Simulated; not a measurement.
```xyz
4
Lattice="3.717 0.000 0.000 -1.858 3.219 0.000 0.000 0.000 6.183" Properties=species:S:1:pos:R:3 pbc="T T T" subject="Lattice dynamics of CuCl (P6_3mc)" method="DFT PBEsol, scalar-relativistic, plane waves, PAW; PAW set soft_1" program="unnamed code" settings_of_one_run="cutoff 420 eV, 12×12×6 k-mesh, 2×2×2 q-mesh, fixed occupations, PAW set soft 1" cost="5 runs, 25 min in all on 4 threads of Arm Neoverse V1, shared host (the runs of this entry)" notes="The program’s warnings: phonon interpolation lacks quadrupole term. The program warns that the interpolation holds no quadrupole term, so branches close to Γ can be off in this crystal. The PAW files were made for PBE and serve the other functionals too. With the field response the log warns that the k mesh is coarse for the force constants too, so the frequencies may not be converged. The q mesh stands for a supercell only 7.4 Å across, so branches between the solved wavevectors are rough. These are harmonic frequencies at zero temperature: anharmonic shifts, linewidths and thermal expansion are left out." space_group_after_relaxation_within_0p01_a="P6_3mc" volume_per_atom="18.5 Å³" gap_on_the_k_mesh="0.597 eV" highest_optical_mode_at_the_zone_centre_no_lo_to_term="274 cm⁻¹" top_of_the_zone_centre_spectrum_with_the_field="274 cm⁻¹" lowest_optical_zone_centre_mode="36.5 cm⁻¹" mean_high_frequency_dielectric_constant="5.45" mean_static_dielectric_constant="7.50" largest_born_charge_third_of_the_trace="1.02 e" lowest_mode_on_the_q_mesh_acoustic_modes_at_gamma_apart="31.0 cm⁻¹" highest_frequency_on_the_path_or_at_a_solved_wavevector="274 cm⁻¹" imaginary_modes_on_the_2x2x2_q_mesh="none"
Cu    0.000    2.146    0.054
Cu    1.858    1.073    3.145
Cl    0.000    2.146    2.327
Cl    1.858    1.073    5.419
```

[Logs are printed without paths, hosts, clocks, repeated set-up lines and the standing remarks that a program may print on its own settings, such as how far it seeks lower states.]

[Hosts, paths, dates, database ids (printed as entryN), source tags and the programs' standing remarks are cut or masked in the printed files.]
